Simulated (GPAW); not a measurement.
**MgTe: optical spectrum from first principles**

Wanted: where MgTe starts to absorb, how strongly, and its refractive index.

Program: GPAW 26.7.0. Level of theory: DFT, LDA, plane-wave PAW (GPAW data sets), scalar-relativistic, RPA, optical limit. Results are calculated unless marked as measured.

## Step 1: The structure

The structure is cubic, space group F-43m (No. 216). The conventional cell has a = 6.464 Å, b = 6.464 Å, c = 6.464 Å, α = 90.00°, β = 90.00°, γ = 90.00°. Nearest to Te lie 4 Mg at 2.80 Å. Nearest to Mg lie 4 Te at 2.80 Å. Farther neighbours and most contacts between anions are not listed.

## Step 2: Ground state

The self-consistent density comes first; it also tells whether there is a gap, which decides the occupations and the need for a Drude term.

This step: DFT, LDA, plane-wave PAW (GPAW data sets), scalar-relativistic, ground state (GPAW 26.7.0).

gs.py

```python
from ase import Atoms
from ase.dft.bandgap import bandgap
from gpaw import GPAW, PW, FermiDirac

atoms = Atoms(['Te', 'Mg'],
              cell=[[0.000000000000, 3.231998823900, 3.231998823900],
                    [3.231998823900, 0.000000000000, 3.231998823900],
                    [3.231998823900, 3.231998823900, 0.000000000000]],
              scaled_positions=[[0.250000000000, 0.250000000000, 0.250000000000],
                                [0.000000000000, 0.000000000000, 0.000000000000]],
              pbc=[True, True, True])
atoms.calc = GPAW(mode=PW(450), xc='LDA', kpts={'size': (6, 6, 6), 'gamma': True},
                  occupations=FermiDirac(0.05), maxiter=150, txt='gs.txt')
print('energy (eV)', atoms.get_potential_energy())
print('Fermi level (eV)', atoms.calc.get_fermi_level())
print('valence electrons', atoms.calc.get_number_of_electrons())
print('gap (eV)', bandgap(atoms.calc, output=None)[0])
print('direct gap (eV)', bandgap(atoms.calc, direct=True, output=None)[0])
atoms.calc.write('gs.gpw')
```

Launch:

```
$ OMP_NUM_THREADS=1 python gs.py
```

Numbers of over 12 decimals in the logs are rounded to 6 here.

Output:

```text
__  _  _
 | _ |_)|_||  |
 |__||  | ||/\| - 26.7.0

Versions:
  Python: 3.12.14
  ASE:    3.29.0
  Numpy:  2.5.5
  Scipy:  1.18.1
  Libxc:  7.0.0

Input parameters:
  mode=PW(ecut=450.000000),
  kpts=MonkhorstPack(size=(6, 6, 6), gamma=True),
  maxiter=150,
  occupations=Occupations(name='fermi-dirac', width=0.05, fixmagmom=False),
  xc=XC(name='LDA')

Diagonalizing LCAO Hamiltonian
Converting LCAO to pw mode

            Te

       Mg

Atoms  # Å, Bohr magnetons
|   | symbol |        x |        y |        z |    initial magnetic moments |
| 0 |     Te | 1.615999 | 1.615999 | 1.615999 | ( 0.0000,  0.0000,  0.0000) |
| 1 |     Mg | 0.000000 | 0.000000 | 0.000000 | ( 0.0000,  0.0000,  0.0000) |

Unit cell  # Å
| periodic |        x |        y |        z |  lengths |    angles |
|      yes | 0.000000 | 3.231999 | 3.231999 | 4.570737 | 60.000000 |
|      yes | 3.231999 | 0.000000 | 3.231999 | 4.570737 | 60.000000 |
|      yes | 3.231999 | 3.231999 | 0.000000 | 4.570737 | 60.000000 |

Number of symmetries: 24
Symmetry operations  # r_c * U_cc + t_c -> r_c
|    | kind |            matrix            |
|  0 |  E   |  1, 0, 0,  0, 1, 0,  0, 0, 1 |
|  1 |  σ   |  1, 0, 0,  0, 0, 1,  0, 1, 0 |
|  2 |  σ   |  1, 0,-1,  0, 1,-1,  0, 0,-1 |
|  3 |  C3  |  1, 0,-1,  0, 0,-1,  0, 1,-1 |
|  4 |  C3  |  1,-1, 0,  0,-1, 1,  0,-1, 0 |
|  5 |  σ   |  1,-1, 0,  0,-1, 0,  0,-1, 1 |
|  6 |  σ   |  0, 1, 0,  1, 0, 0,  0, 0, 1 |
|  7 |  C3  |  0, 1, 0,  0, 0, 1,  1, 0, 0 |
|  8 |  C2  |  0, 1,-1,  1, 0,-1,  0, 0,-1 |
|  9 |  S4  |  0, 1,-1,  0, 0,-1,  1, 0,-1 |
| 10 |  C3  |  0, 0, 1,  1, 0, 0,  0, 1, 0 |
| 11 |  σ   |  0, 0, 1,  0, 1, 0,  1, 0, 0 |
| 12 |  S4  |  0, 0,-1,  1, 0,-1,  0, 1,-1 |
| 13 |  C3  |  0, 0,-1,  0, 1,-1,  1, 0,-1 |
| 14 |  S4  |  0,-1, 1,  1,-1, 0,  0,-1, 0 |
| 15 |  C2  |  0,-1, 1,  0,-1, 0,  1,-1, 0 |
| 16 |  C3  |  0,-1, 0,  1,-1, 0,  0,-1, 1 |
| 17 |  S4  |  0,-1, 0,  0,-1, 1,  1,-1, 0 |
| 18 |  S4  | -1, 1, 0, -1, 0, 1, -1, 0, 0 |
| 19 |  C3  | -1, 1, 0, -1, 0, 0, -1, 0, 1 |
| 20 |  C3  | -1, 0, 1, -1, 1, 0, -1, 0, 0 |
| 21 |  S4  | -1, 0, 1, -1, 0, 0, -1, 1, 0 |
| 22 |  σ   | -1, 0, 0, -1, 1, 0, -1, 0, 1 |
| 23 |  C2  | -1, 0, 0, -1, 0, 1, -1, 1, 0 |

BZ-sampling:
  Number of BZ points: 216
  Number of IBZ points: 16

  Monkhorst-Pack size: [6, 6, 6]
  Monkhorst-Pack shift: [0.083333, 0.083333, 0.083333]

K-points  # in reciprocal-cell coordinates
|     |                                coordinates |     weight |
|   0 | (  0.00000000,   0.00000000,   0.00000000) | 0.00462963 |
|   1 | (  0.16666667,   0.16666667,   0.00000000) | 0.02777778 |
|   2 | (  0.16666667,   0.16666667,   0.16666667) | 0.03703704 |
|   3 | (  0.33333333,   0.16666667,   0.16666667) | 0.05555556 |
|   4 | (  0.33333333,   0.33333333,  -0.33333333) | 0.05555556 |
|   5 | (  0.33333333,   0.33333333,   0.00000000) | 0.02777778 |
|   6 | (  0.33333333,   0.33333333,   0.16666667) | 0.11111111 |
|   7 | (  0.33333333,   0.33333333,   0.33333333) | 0.03703704 |
|   8 | (  0.50000000,   0.33333333,  -0.33333333) | 0.11111111 |
|   9 | (  0.50000000,   0.33333333,  -0.16666667) | 0.05555556 |
| ... |                                            |            |
|  15 | (  0.50000000,   0.50000000,   0.50000000) | 0.01851852 |

Plane wave coefficients: 1484
Cutoff: 450.000000 eV

Spin-components: 1 (collinear spins)
Bands:           12
Projectors:      10
Spin-degeneracy: 2
Datatype:        complex128

Parallelization:
  kpt:    1
  domain: 1
  band:   1

Density:
  Valence electrons: 16.0
  Components: 1
  Grid points: [24 24 24]
  Charge: 0.0  # |e|

Potential:
  Grid points: [24 24 24]

species:
  Te:
    name:    Tellurium
    id:
    Z:       52.0
    valence: 6
    core:    46
    charge:  0.0  # [|e|]
    compensation charges:
      type: gauss
      rc: 0.36  # [Å]
      lmax: 2
    cutoffs:
      filter: 2.09  # [Å]
      core: 3.17  # [Å]
    projectors
    | kind |    occ | energy [eV] | rcut [Å] |
    |   5s |  2.000 |     -15.337 |    1.180 |
    |   5p |  4.000 |      -6.113 |    1.196 |
    |    s |        |      11.875 |    1.180 |
    |    p |        |      21.098 |    1.196 |
    |    d |        |       0.000 |    1.238 |

    Using partial waves for Te as LCAO basis

  Mg:
    name:    Magnesium
    id:
    Z:       12.0
    valence: 10
    core:    2
    charge:  0.0  # [|e|]
    compensation charges:
      type: gauss
      rc: 0.33  # [Å]
      lmax: 2
    cutoffs:
      filter: 1.86  # [Å]
      core: 0.54  # [Å]
    projectors
    | kind |    occ | energy [eV] | rcut [Å] |
    |   2s |  2.000 |     -79.291 |    1.090 |
    |   3s |  2.000 |      -4.782 |    1.090 |
    |   2p |  6.000 |     -46.725 |    1.085 |
    |   3p |  0.000 |      -1.374 |    1.085 |
    |    d |        |       0.000 |    1.037 |

    Using partial waves for Mg as LCAO basis

Reference energy: -190064.726160  # eV

eigensolver:
  PPCG
  Converge bands: occupied
  niter=2

density mixing:
  MSR1-Mixer
  Pratt-step length: 0.05
  Maximum mixing coefficient: 0.75
  Old densities: 10
  SVD Regularization: 0.005
  Good broyden scale: 1.0
  Trust region scale: 1.0
  Backstep threshold: 4.0
  History deletion threshold: 6.0
  Fourier metric: weight=20.0, sigma=0.015

occupation numbers:
  Fermi-Dirac:
    width: 0.0500  # eV

poisson solver:
  ecut: 3600.000000  # eV

xc functional:
  name: None

convergence criteria:
- Maximum [total energy] change in last 3 cyles: 0.0005 eV / valence electron
- Maximum integral of absolute [dens]ity change: 0.0001 electrons / valence electron
- Maximum integral of absolute [eigenst]ate change: 4e-08 eV^2 / valence electron
maximum number of iterations: 150

SCF iterations
|iter     |      energy | eigst |  dens |
|iter:   1||   -7.606177 | -0.08 |       |
|iter:   2||   -7.574327 | -1.99 | -1.18 |
|iter:   3||   -7.419457 | -1.75 | -1.21 |
|iter:   4||   -7.419085 | -3.15 | -1.82 |
|iter:   5||   -7.419166c| -4.04 | -2.34 |
|iter:   6||   -7.419174c| -5.39 | -3.25 |
|iter:   7||   -7.419174c| -6.43 | -3.79 |
|iter:   8||   -7.419174c| -7.51c| -4.86c|

Converged in 8 steps
SCF loop duration: 3.498 s (0.437 s/step)
Energy contributions relative to reference atoms: (reference = -190064.726160)

Energy contributions:
  Kinetic:           9.948504
  Coulomb:          -9.407732
  Zero:              0.106489
  External:          0.000000
  Xc:               -8.066435
  Entropy:          -0.000000
  Spinorbit:         0.000000
  ----------------------------
  Free energy:      -7.419174
  Extrapolated:     -7.419174

dipole moment: (-13.729904, -13.729904, -13.729904)  # |e|*Ang

Fermi level: 2.791
Eigenvalues  # (at kpt = [0.000, 0.000, 0.000])
| band index |      eig [eV] | occ [0-2] |
|          0 |       -72.683 |     2.000 |
|          1 |       -40.124 |     2.000 |
|          2 |       -40.124 |     2.000 |
|          3 |       -40.124 |     2.000 |
|          4 |        -8.433 |     2.000 |
|          5 |         1.816 |     2.000 |
|          6 |         1.816 |     2.000 |
|          7 |         1.816 |     2.000 |
|          8 |         4.011 |     0.000 |
|          9 |         7.227 |     0.000 |
|         10 |         7.227 |     0.000 |
|         11 |         7.227 |     0.000 |

Gap: 2.195 eV
Transition (v -> c):
  (s=0, k=0, n=7, [0.00, 0.00, 0.00]) -> (s=0, k=0, n=8, [0.00, 0.00, 0.00])
No difference between direct/indirect transitions

--- standard output ---
energy (eV) -7.419174
Fermi level (eV) 2.791148
valence electrons 16.0
gap (eV) 2.195155
direct gap (eV) 2.195155
```

Run time: 4.6 s. Hardware: 1 thread of Arm Neoverse V2, shared host; peak memory 0.14 GiB.

Read-outs, printed or worked out from the files:

| Quantity | Value |
| --- | --- |
| energy | -7.419 eV |
| Fermi energy | 2.791 eV |
| gap on the k-mesh | 2.195 eV |
| direct gap on the mesh | 2.195 eV |
| electrons | 16 |

There is a gap, 2.20 eV on this mesh (points off the mesh can give less), so no carriers' term is needed.

## Step 3: Bands for the response

At the fixed density, many empty bands are solved on the mesh of the response, since the spectrum sums over them.

This step: DFT, LDA, plane-wave PAW (GPAW data sets), scalar-relativistic, bands at fixed density (GPAW 26.7.0).

nscf.py

```python
from ase.dft.bandgap import bandgap
from gpaw import GPAW, FermiDirac

calc = GPAW('gs.gpw').fixed_density(kpts={'size': (16, 16, 16), 'gamma': True}, nbands=47, convergence={'bands': 41},
                                    occupations=FermiDirac(0.001), txt='nscf.txt')
print('gap (eV)', bandgap(calc, output=None)[0])
print('direct gap (eV)', bandgap(calc, direct=True, output=None)[0])
print('top band over the Fermi level (eV)', min(calc.get_eigenvalues(kpt=k)[40] for k in range(len(calc.get_ibz_k_points()))) - calc.get_fermi_level())
calc.write('full.gpw', mode='all')
```

Launch:

```
$ OMP_NUM_THREADS=1 python nscf.py
```

Output:

```text
Diagonalizing LCAO Hamiltonian
Converting LCAO to pw mode
convergence criteria:
- Maximum integral of absolute [eigenst]ate change: 4e-08 eV^2 / valence electron
maximum number of iterations: 150

SCF iterations
|iter     |      energy | eigst |  dens |
|iter:   1||             | +3.71 |       |
|iter:   2||             | +2.38 |       |
|iter:   3||             | +1.44 |       |
|iter:   4||             | +0.43 |       |
|iter:   5||             | -0.43 |       |
|iter:   6||             | -1.31 |       |
|iter:   7||             | -2.11 |       |
|iter:   8||             | -2.99 |       |
|iter:   9||             | -3.83 |       |
|iter:  10||             | -4.67 |       |
|iter:  11||             | -5.44 |       |
|iter:  12||             | -6.16 |       |
|iter:  13||             | -6.75 |       |
|iter:  14||             | -7.29 |       |
|iter:  15||             | -7.77c|       |
SCF steps: 15
  __  _  _
 | _ |_)|_||  |
 |__||  | ||/\| - 26.7.0

Versions:
  Python: 3.12.14
  ASE:    3.29.0
  Numpy:  2.5.5
  Scipy:  1.18.1
  Libxc:  7.0.0

Input parameters:
  mode=PW(ecut=450.000000),
  convergence={'bands': 41},
  gpts=array([24, 24, 24]),
  kpts=MonkhorstPack(size=(16, 16, 16), gamma=True),
  maxiter=150,
  nbands=47,
  occupations=Occupations(name='fermi-dirac', width=0.001, fixmagmom=False),
  parallel={},
  xc=XC(name='LDA')

--- standard output ---
gap (eV) 2.195155
direct gap (eV) 2.195155
top band over the Fermi level (eV) 28.902528
```

It took 3.6 min on 1 thread; peak memory 0.35 GiB.

## Step 4: Dielectric function, RPA

Transitions between filled and empty bands, summed over the zone, give the optical response, so mesh, band count and broadening shape it.

The induced potential is part of this response.

This step: DFT, LDA, plane-wave PAW (GPAW data sets), scalar-relativistic, RPA, optical limit (GPAW 26.7.0).

df.py

```python
from gpaw.response.df import DielectricFunction

df = DielectricFunction('full.gpw', frequencies={'type': 'nonlinear', 'domega0': 0.03, 'omega2': 8},
                        ecut=50,
                        eta=0.1,
                        nbands=41,
                        txt='df.txt')
for direction in ['x']:
    df.get_dielectric_function(xc='RPA', direction=direction, filename=f'df_{direction}.csv')
```

Launch:

```
$ OMP_NUM_THREADS=1 python df.py
```

Output:

```text
Using integrator: PointIntegrator
NonLinearFrequencyDescriptor(from 0.000 to 107.836 eV, 547 points)
Nonperiodic BCs:  [False False False]
Using integrator: PointIntegrator
NonLinearFrequencyDescriptor(from 0.000 to 107.836 eV, 547 points)
Nonperiodic BCs:  [False False False]

Calculating chi0 body with:
    Ground state adapter containing:
    Number of spins: 1
    Number of kpoints: 4096
    Number of irreducible kpoints: 145
    Number of completely occupied states: 8
    Number of partially occupied states: 8

    Linear response parametrization:
    q_c: [0.0, 0.0, 0.0]
    Number of frequency points: 547
    Planewave cutoff: 50.0
    Number of bands: 41
    Number of planewaves: 59
    Broadening (eta): 0.1

Integrating chi0 body.

Symmetries of q_c:
    Direct symmetries (Uq -> q): 24
    Indirect symmetries (TUq -> q): 24
In total 48 allowed symmetries.

145 groups of equivalent kpoints. 96.4599609375% reduction.

Integral kind: spectral function

Calculating chi0 optical extensions with:
    Ground state adapter containing:
    Number of spins: 1
    Number of kpoints: 4096
    Number of irreducible kpoints: 145
    Number of completely occupied states: 8
    Number of partially occupied states: 8

    Linear response parametrization:
    Number of frequency points: 547
    Planewave cutoff: 50.0
    Number of bands: 41
    Number of planewaves: 59
    Broadening (eta): 0.1
Integrating chi0 head and wings.

Symmetries of q_c:
    Direct symmetries (Uq -> q): 24
    Indirect symmetries (TUq -> q): 24
In total 48 allowed symmetries.

145 groups of equivalent kpoints. 96.4599609375% reduction.

Integral kind: spectral function wings
```

Wall time 22 s (1 thread); peak memory 0.3 GiB.

Numbers from this step:

- electronic dielectric constant ε∞, mean over x, y and z (by symmetry where fewer were run): 5.175
- main peak of Im epsilon, first axis: 4.531 eV

Some rows of df_x.csv (energy; Re and Im without local fields; Re and Im with them):

```text
0.000000, 6.201605, 0.000000, 5.174769, -0.000000
0.460735, 6.253643, 0.022954, 5.215028, 0.017766
0.943989, 6.430042, 0.051523, 5.351709, 0.039980
1.451455, 6.792775, 0.095991, 5.634137, 0.075088
1.984998, 7.531297, 0.214531, 6.219614, 0.174637
2.546682, 8.528904, 1.021344, 6.939931, 0.894211
3.138794, 10.180211, 1.825547, 8.018000, 1.476811
3.763875, 10.863050, 7.877979, 8.481969, 6.004122
4.424758, 9.199598, 17.015785, 8.466846, 11.013635
5.124608, -0.905900, 8.230222, -0.626985, 6.555509
5.866977, 0.144433, 8.326004, 0.879436, 5.021717
6.655862, -3.242249, 6.108503, -0.480665, 5.167930
7.495775, -2.950652, 3.232944, -1.453354, 3.635511
8.391833, -2.011632, 2.135688, -0.987472, 2.387624
9.349861, -1.432459, 1.179962, -0.944206, 1.514716
10.376517, -0.886925, 0.707523, -0.658387, 0.953550
11.479449, -0.347015, 0.452471, -0.241047, 0.501333
12.667487, -0.033199, 0.415710, 0.077373, 0.396610
13.950874, 0.151634, 0.364056, 0.290641, 0.298658
```

Values under the direct gap are tails of Lorentzian lines. Table of Im ε, E ∥ x by photon energy; read off at these points:

| photon energy (eV) | Im ε, E ∥ x |
| --- | --- |
| 0.00 | 0 |
| 0.50 | 0.0194 |
| 1.00 | 0.0430 |
| 1.50 | 0.0798 |
| 2.00 | 0.182 |
| 2.50 | 0.887 |
| 3.00 | 1.65 |
| 3.50 | 3.85 |
| 4.00 | 6.35 |
| 4.50 | 13.1 |
| 5.00 | 7.66 |
| 5.50 | 5.29 |
| 6.00 | 5.41 |
| 6.28 | 6.33 |
| 6.50 | 4.70 |
| 7.00 | 3.68 |
| 7.50 | 3.61 |
| 8.00 | 2.38 |
| 8.50 | 2.32 |
| 9.00 | 1.59 |
| 9.50 | 1.38 |
| 10.00 | 1.12 |
| 10.50 | 0.904 |
| 11.00 | 0.609 |
| 11.50 | 0.502 |
| 12.00 | 0.480 |
| 12.50 | 0.438 |
| 13.00 | 0.409 |
| 13.50 | 0.361 |
| 14.00 | 0.298 |
| 14.50 | 0.366 |

Table of Re ε, E ∥ x by photon energy:

photon energy (eV), Re ε, E ∥ x and a bar from the least value:
```
      0.0       5.17 ###################
      0.5       5.22 ###################
      1.0       5.37 ###################
      1.5       5.67 ####################
      2.0       6.24 ######################
      2.5       6.91 #######################
      3.0       7.60 #########################
      3.5       9.36 ##############################
      4.0       8.40 ###########################
      4.5       6.21 ######################
      5.0      -0.61 ####
      5.5       0.59 #######
      6.0       0.96 ########
      6.5      -1.03 ##
      7.0      -1.93 
      7.5      -1.47 #
      8.0      -1.11 ##
      8.5      -1.19 ##
      9.0      -1.10 ##
      9.5      -0.95 ###
     10.0      -0.70 ###
     10.5      -0.66 ###
     11.0      -0.41 ####
     11.5      -0.23 #####
     12.0      -0.07 #####
     12.5       0.03 #####
     13.0       0.15 ######
     13.5       0.17 ######
     14.0       0.30 ######
     14.5       0.42 ######
```

Refractive index n and extinction k against photon energy:

```csv
photon energy (eV),n,k
0.0,2.27,0
0.5,2.29,0.00424
1.0,2.32,0.00928
1.5,2.38,0.0168
2.0,2.50,0.0365
2.5,2.63,0.168
3.0,2.77,0.297
3.5,3.12,0.616
4.0,3.08,1.03
4.5,3.22,2.04
5.0,1.88,2.04
5.5,1.72,1.54
6.0,1.80,1.51
6.5,1.38,1.71
7.0,1.05,1.74
7.5,1.10,1.64
8.0,0.871,1.37
8.5,0.843,1.38
9.0,0.648,1.23
9.5,0.602,1.15
10.0,0.559,1.01
10.5,0.480,0.942
11.0,0.402,0.759
11.5,0.401,0.626
12.0,0.457,0.526
12.5,0.486,0.450
13.0,0.540,0.378
13.5,0.536,0.337
14.0,0.604,0.246
14.5,0.702,0.261
```

Values under the direct gap are tails of Lorentzian lines. Table of Im ε, E ∥ x by photon energy; read off at these points:

```csv
photon energy (eV),without local fields,with local fields
0.00,0,0
0.50,0.0250,0.0194
1.00,0.0554,0.0430
1.50,0.102,0.0798
2.00,0.223,0.182
2.50,1.01,0.887
3.00,1.95,1.65
3.50,5.03,3.85
4.00,8.83,6.35
4.50,18.4,13.1
5.00,9.40,7.66
5.50,7.82,5.29
6.00,8.89,5.41
6.07,9.00,5.62
6.50,5.50,4.70
7.00,3.40,3.68
7.50,3.20,3.61
8.00,2.30,2.38
8.50,1.89,2.32
9.00,1.29,1.59
9.50,1.05,1.38
10.00,0.884,1.12
10.50,0.655,0.904
11.00,0.512,0.609
11.50,0.455,0.502
12.00,0.460,0.480
12.50,0.437,0.438
13.00,0.453,0.409
13.50,0.376,0.361
14.00,0.369,0.298
14.50,0.471,0.366
```

The reflectivity at normal incidence, E ∥ x has structure finer than the step of the table below, so its rows give means over 0.5 eV, whole bins alone (the curve runs from 0 to 15.0 eV). Peaks (eV: height): 4.61: 43.0, 6.39: 38.4, 6.93: 42.9, 7.61: 40.8, 10.81: 40.8.

The reflectivity at normal incidence, E ∥ x by photon energy; means over each step:

| photon energy (eV) | reflectivity at normal incidence, E ∥ x (%) |
| --- | --- |
| 0.5 | 15.3 |
| 1.0 | 15.8 |
| 1.5 | 16.7 |
| 2.0 | 18.4 |
| 2.5 | 20.5 |
| 3.0 | 22.8 |
| 3.5 | 27.9 |
| 4.0 | 30.3 |
| 4.5 | 39.4 |
| 5.0 | 38.9 |
| 5.5 | 30.4 |
| 6.0 | 29.6 |
| 6.5 | 35.7 |
| 7.0 | 39.9 |
| 7.5 | 36.5 |
| 8.0 | 35.3 |
| 8.5 | 35.7 |
| 9.0 | 37.8 |
| 9.5 | 37.6 |
| 10.0 | 35.7 |
| 10.5 | 38.1 |
| 11.0 | 37.2 |
| 11.5 | 31.4 |
| 12.0 | 24.1 |
| 12.5 | 19.3 |
| 13.0 | 14.5 |
| 13.5 | 12.8 |
| 14.0 | 8.34 |
| 14.5 | 5.47 |

From ε follow the optical constants at some laser and lamp lines:

```csv
wavelength (nm),n,k,R (%),1/α
1550,2.30,0.007,15.5,17 µm
800,2.39,0.018,16.8,3.6 µm
633,2.49,0.033,18.2,1.5 µm
450,2.71,0.204,21.5,176 nm
405,2.77,0.277,22.5,116 nm
365,3.10,0.476,27.2,61 nm
193,1.45,1.840,38.2,8.3 nm
```

Below the direct gap, k and the depth come from the tails of the Lorentzian lines, not from transitions.

Rows near the edge hang on the gap, which this functional as a rule makes too small, and phonon-assisted absorption is left out.

## Step 5: Summary of results

```yaml
electronic_dielectric_constant_eps_infinity_mean_over_x_y_and_z_by_symmetry_where_fewer_were_run_rpa: 5.17
main_peak_of_im_epsilon_first_axis: 4.53 eV
```

What this shows: At this level (LDA, RPA) MgTe has ε∞ = 5.17 and n = 2.30 at 1550 nm, and Im ε peaks at 4.5 eV. On the mesh the gap is 2.20 eV and the least direct gap 2.20 eV. Local fields change the static value along x from 6.20 to 5.17 (-17 %). Distinct maxima of Im ε, read by a parabola through the highest points, lie at 4.53 eV (13), 6.27 eV (6.3), 6.73 eV (5.4) and 7.46 eV (3.7). Excitons and phonon-assisted transitions are missing; LDA gaps are as a rule too small, which pulls the onset down and ε∞ up. Spin-orbit coupling is left out although heavy atoms are present. The sum runs over mesh points, so small or evenly spaced maxima can still be ripples of the mesh.

[Machine, clock and banner lines and Python warnings are left out of the logs.]

[Logs are printed without paths, hosts, clocks, repeated set-up lines and the standing remarks that a program may print on its own settings, such as how far it seeks lower states.]

[Hosts, paths, dates, database ids (printed as entryN), source tags and the programs' standing remarks are cut or masked in the printed files.]
